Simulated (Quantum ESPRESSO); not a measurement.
# O K ELNES/XANES of K4Br2O (I4/mmm) from DFT, part 2 of 4

What does one-electron theory with a core hole give for the O K edge of K4Br2O (I4/mmm)?

Quantum ESPRESSO 7.5; X-ray absorption near-edge structure, plane-wave PAW LDA, one-electron final states by a Lanczos continued fraction.

So far. Step 2 (Ground state of the crystal): The mesh shows a gap of 0.82 eV, so the hole is first treated in a charged cell, without the excited electron. Step 3 (Spectrum without a core hole, ): The time allowed ran out, so this step gives no result.

## Step 5: The atom with a core hole

Level of this step: all-electron atom with a core hole and its PAW potential, LDA, scalar-relativistic (Quantum ESPRESSO).

The frozen core must hold the hole, so the absorber gets a data set of its own.

O.lda-n-kjpaw-1sch.ld1.in reads:

```
&input
   title='O', zed=8., rel=1, iswitch=3, dft='PZ',
   config='1s1 2s2 2p5'
/
&inputp
   file_pseudopw='O.lda-n-kjpaw-1sch.UPF', author='',
   lpaw=.true.,
   pseudotype=3,
   lloc=-1,
   rcloc=1.1,
   which_augfun='PSQ',
   rmatch_augfun_nc=.true.,
   nlcc=.true.,
   new_core_ps=.true.,
   rcore=0.7,
   tm=.true.,
   zval=7,
   lgipaw_reconstruction=.true., use_paw_as_gipaw=.true.
/
4
2S  1  0  2.00  0.00  1.00  1.30  0.0
2S  1  0  0.00  1.00  1.00  1.30  0.0
2P  2  1  5.00  0.00  0.90  1.35  0.0
2P  2  1  0.00  0.05  0.90  1.35  0.0
```

The run is started by

```console
$ ld1.x < O.lda-n-kjpaw-1sch.ld1.in > O.lda-n-kjpaw-1sch.ld1.out
```

Log:

```text
     [... banner and references ...]
PAW data will be used for GIPAW calculation
     --------------------------- All-electron run ----------------------------

     O
     scalar relativistic calculation

     atomic number is  8.00
     dft =PZ   lsd =0 sic =0 latt =0  beta=0.20 tr2=1.0E-14
     Exchange-correlation= PZ
                           (   1   1   0   0   0   0   0)
     mesh =1095 r(mesh) =  99.04343 a.u. xmin = -7.00 dx = 0.01250
     1 Ry =  13.60569312 eV, c = 137.03599908

     n l     nl                  e(Ry)          e(Ha)          e(eV)
     1 0     1S 1( 1.00)       -41.9355       -20.9678      -570.5619
     2 0     2S 1( 2.00)        -1.9275        -0.9637       -26.2246
     2 1     2P 1( 5.00)        -0.8665        -0.4332       -11.7888

     final scf error:  4.0E-15 reached in  24 iterations

     Etot =    -110.050736 Ry,     -55.025368 Ha,   -1497.316544 eV

     Ekin =     109.503055 Ry,      54.751527 Ha,    1489.864957 eV
     Encl =    -270.735536 Ry,    -135.367768 Ha,   -3683.544616 eV
     Eh   =      63.959833 Ry,      31.979916 Ha,     870.217855 eV
     Exc  =     -12.778088 Ry,      -6.389044 Ha,    -173.854739 eV

     normalization and overlap integrals

     s(1S/1S) =  1.000000  <r> =   0.1934  <r2> =    0.0503  r(max) =   0.1266
     s(1S/2S) = -0.000240
     s(2S/2S) =  1.000000  <r> =   1.0741  <r2> =    1.4086  r(max) =   0.8151
     s(2P/2P) =  1.000000  <r> =   1.0981  <r2> =    1.6070  r(max) =   0.7104

     ------------------------ End of All-electron run ------------------------

     --------------------- Generating PAW atomic setup --------------------

      Generating local potential from pseudized AE potential:
      Matching radius rcloc =   1.1000

[...]
(   1   1   0   0   0   0   0)
     mesh =1095 r(mesh) =  99.04343 a.u. xmin = -7.00 dx = 0.01250
     1 Ry =  13.60569312 eV, c = 137.03599908

     n l     nl                  e(Ry)          e(Ha)          e(eV)
[...]
final scf error:  4.0E-15 reached in  24 iterations

     Etot =    -110.050736 Ry,     -55.025368 Ha,   -1497.316544 eV

     Ekin =     109.503055 Ry,      54.751527 Ha,    1489.864957 eV
     Encl =    -270.735536 Ry,    -135.367768 Ha,   -3683.544616 eV
     Eh   =      63.959833 Ry,      31.979916 Ha,     870.217855 eV
     Exc  =     -12.778088 Ry,      -6.389044 Ha,    -173.854739 eV

     normalization and overlap integrals

     s(1S/1S) =  1.000000  <r> =   0.1934  <r2> =    0.0503  r(max) =   0.1266
     s(1S/2S) = -0.000240
     s(2S/2S) =  1.000000  <r> =   1.0741  <r2> =    1.4086  r(max) =   0.8151
     s(2P/2P) =  1.000000  <r> =   1.0981  <r2> =    1.6070  r(max) =   0.7104

     ------------------------ End of All-electron run ------------------------

     ---------------------- Testing the pseudopotential ----------------------

     O
     scalar relativistic calculation

     atomic number is  8.00   valence charge is  7.00
     dft = SLA  PZ   NOGX NOGC   lsd =0 sic =0 latt =0  beta=0.20 tr2=1.0E-14
     mesh =1095 r(mesh) =  99.04343 xmin = -7.00 dx = 0.01250

     n l     nl             e AE (Ry)        e PS (Ry)    De AE-PS (Ry)
     1 0     2S   1( 2.00)       -1.92747       -1.92748        0.00000
     2 1     2P   1( 5.00)       -0.86646       -0.86647        0.00001

     eps = 5.9E-18  iter =  4

     Etot =    -110.050736 Ry,     -55.025368 Ha,   -1497.316544 eV
     Etotps =   -50.907907 Ry,     -25.453954 Ha,    -692.637362 eV

     Ekin =      48.297585 Ry,      24.148792 Ha,     657.122117 eV
     Encl =    -128.150435 Ry,     -64.075217 Ha,   -1743.575486 eV
     Ehrt =      41.723026 Ry,      20.861513 Ha,     567.670689 eV
     Ecxc =     -12.778083 Ry,      -6.389042 Ha,    -173.854681 eV
     (Ecc =      -0.066544 Ry,      -0.033272 Ha,      -0.905381 eV)

     ---------------------- End of pseudopotential test ----------------------
```

The job ended after 0.95 s (1 MPI rank of Intel Xeon Platinum 8488C (Sapphire Rapids), shared host; peak memory 0.12 GiB).

Removing the core electron and adding it to the valence shell costs the free atom 530.6 eV.

## Step 6: Supercell with FCH, O atom 7

The holes are 7.3 Å apart. The excited electron is left out and a uniform background balances the charge.

The absorber has 6 K at 2.57 Å (octahedral, site symmetry 4/mmm).

scf.in reads:

```
&control
   calculation='scf', prefix='x', pseudo_dir='../pp', outdir='tmp', tprnfor=.true.
/
&system
   ibrav=0, nat=14, ntyp=4, nbnd=60
   ecutwfc=50, ecutrho=360
   occupations='fixed'
   tot_charge=1
/
&electrons
   conv_thr=1.4e-07, electron_maxstep=120
   mixing_beta=0.5
/
ATOMIC_SPECIES
Br 1.0 Br.lda-n-kjpaw.UPF
K 1.0 K.lda-spn-kjpaw.UPF
O0 1.0 O.lda-n-kjpaw-1sch.UPF
O 1.0 O.lda-n-kjpaw.UPF
CELL_PARAMETERS angstrom
  5.14500000 -5.14500000 0.00000000
  5.14500000 5.14500000 0.00000000
  -2.57250000 2.57250000 8.26350000
ATOMIC_POSITIONS crystal
Br   0.64610000 0.00000000 0.29220000
Br   0.14610000 0.50000000 0.29220000
Br   0.35390000 0.00000000 0.70780000
Br   0.85390000 0.50000000 0.70780000
K    0.84470000 0.00000000 0.68940000
K    0.34470000 0.50000000 0.68940000
K    0.15530000 0.00000000 0.31060000
K    0.65530000 0.50000000 0.31060000
K    0.25000000 0.25000000 0.00000000
K    0.75000000 0.75000000 0.00000000
K    0.75000000 0.25000000 0.00000000
K    0.25000000 0.75000000 0.00000000
O0   0.00000000 0.00000000 0.00000000
O    0.50000000 0.50000000 0.00000000
K_POINTS automatic
3 3 3 0 0 0
```

The run is started by

```console
$ OMP_NUM_THREADS=1 mpirun --oversubscribe --bind-to none -np 4 pw.x -nk 4 -in scf.in > scf.out
```

Log:

```text
     [... banner and references ...]
[banner, memory and clock lines left out]
using ibrav=0 with symmetry is DISCOURAGED, use correct ibrav instead

     G-vector sticks info

     bravais-lattice index     =            0
     lattice parameter (alat)  =      13.7499  a.u.
     unit-cell volume          =    2952.3061 (a.u.)^3
     number of atoms/cell      =           14
     number of atomic types    =            4
     number of electrons       =       112.00
     number of Kohn-Sham states=           60
     kinetic-energy cutoff     =      50.0000  Ry
     charge density cutoff     =     360.0000  Ry
     scf convergence threshold =      1.4E-07
     mixing beta               =       0.5000
     number of iterations used =            8  plain     mixing
     Exchange-correlation= SLA  PZ   NOGX NOGC
                           (   1   1   0   0   0   0   0)

     celldm(1)=  13.749891  celldm(2)=   0.000000  celldm(3)=   0.000000
     celldm(4)=   0.000000  celldm(5)=   0.000000  celldm(6)=   0.000000

     crystal axes: (cart. coord. in units of alat)
               a(1) = (   0.707107  -0.707107   0.000000 )
               a(2) = (   0.707107   0.707107   0.000000 )
               a(3) = (  -0.353553   0.353553   1.135700 )

     reciprocal axes: (cart. coord. in units 2 pi/alat)
               b(1) = (  0.707107 -0.707107  0.440257 )
               b(2) = (  0.707107  0.707107 -0.000000 )
               b(3) = ( -0.000000  0.000000  0.880514 )

     PseudoPot. #1 for Br:     Pseudo is Projector augmented-wave + core cor, Zval =  7.0

     ../pp/K.lda-spn-kjpaw.UPF
     Pseudo is Projector augmented-wave + core cor, Zval =  9.0
     Shape of augmentation charge: PSQ
[...]
iteration # 12     ecut=    50.00 Ry     beta= 0.50
     Davidson diagonalization with overlap
     ethr =  5.29E-10,  avg # of iterations =  5.0

     End of self-consistent calculation

          k = 0.0000 0.0000 0.0000 ( 17663 PWs)   bands (ev):

   -26.7615 -26.7577 -25.9023 -25.8567 -25.8567 -25.8198 -25.7035 -25.7022
   -15.9746 -11.2146 -11.2136 -11.1121 -11.0641 -11.0309 -10.5020 -10.4873
   -10.4855 -10.4824 -10.4294 -10.3032  -9.8048  -9.8034  -9.8023  -9.7090
    -9.7084  -9.6648  -9.6164  -9.4989  -9.4865  -9.4332  -9.4303  -9.4275
    -9.3704  -9.3666  -9.2827  -9.2456  -9.2270  -8.6293  -1.5481  -1.4809
    -1.4778   0.2768   0.4359   0.5169   0.5903   0.6729   0.7301   0.7472
     0.7705   0.8061   0.9263   0.9414   0.9495   3.5089   3.5281   3.5497
     4.8689   6.8734   7.3312   7.4298

     [... bands of 7 further k-points ...]

     highest occupied, lowest unoccupied level (ev):     3.5499    4.8689

!    total energy              =   -1763.43820580 Ry
     total all-electron energy =    -30696.873892 Ry
     estimated scf accuracy    <       0.00000005 Ry

     The total energy is the sum of the following terms:
     one-electron contribution =    -307.71771058 Ry
     hartree contribution      =     196.60253692 Ry
     xc contribution           =    -140.01397409 Ry
     ewald contribution        =    -404.20928647 Ry
     one-center paw contrib.   =   -1108.09977159 Ry

     convergence has been achieved in  12 iterations

     Forces acting on atoms (cartesian axes, Ry/au):

     atom    1 type  1   force =     0.00000000    0.00000000   -0.00898912
     atom    2 type  1   force =     0.00000000    0.00000000   -0.01275008
     atom    3 type  1   force =     0.00000000    0.00000000    0.00898912
[...]
atom   13 type  3   force =     0.00000000    0.00000000    0.00000000
     atom   14 type  4   force =     0.00000000    0.00000000    0.00000000

     Total force =     0.051419     Total SCF correction =     0.001117

     XML data file, charge density, pseudopotentials, collected wavefunctions
```

Run time: 72 s. Hardware: 4 MPI ranks; peak memory 0.57 GiB.

Energy with the hole: -417652.246 eV, cores included.

(Part 2 of 4 ends here.)

[Banner, clock and machine lines of the logs are left out without a mark of their own.]

[Logs are printed without paths, hosts, clocks, repeated set-up lines and the standing remarks that a program may print on its own settings, such as how far it seeks lower states.]

[Hosts, paths, dates, database ids (printed as entryN), source tags and the programs' standing remarks are cut or masked in the printed files.]

[Lists of maxima count a maximum above −3 eV only where it reaches 4 % of the highest in the window and stands out from its surroundings by 2 % of it (1.5 % where it reaches 55 %); shoulders and weaker maxima are passed over, and of the rest the first, up to two pre-edge ones and the few strongest are named.]
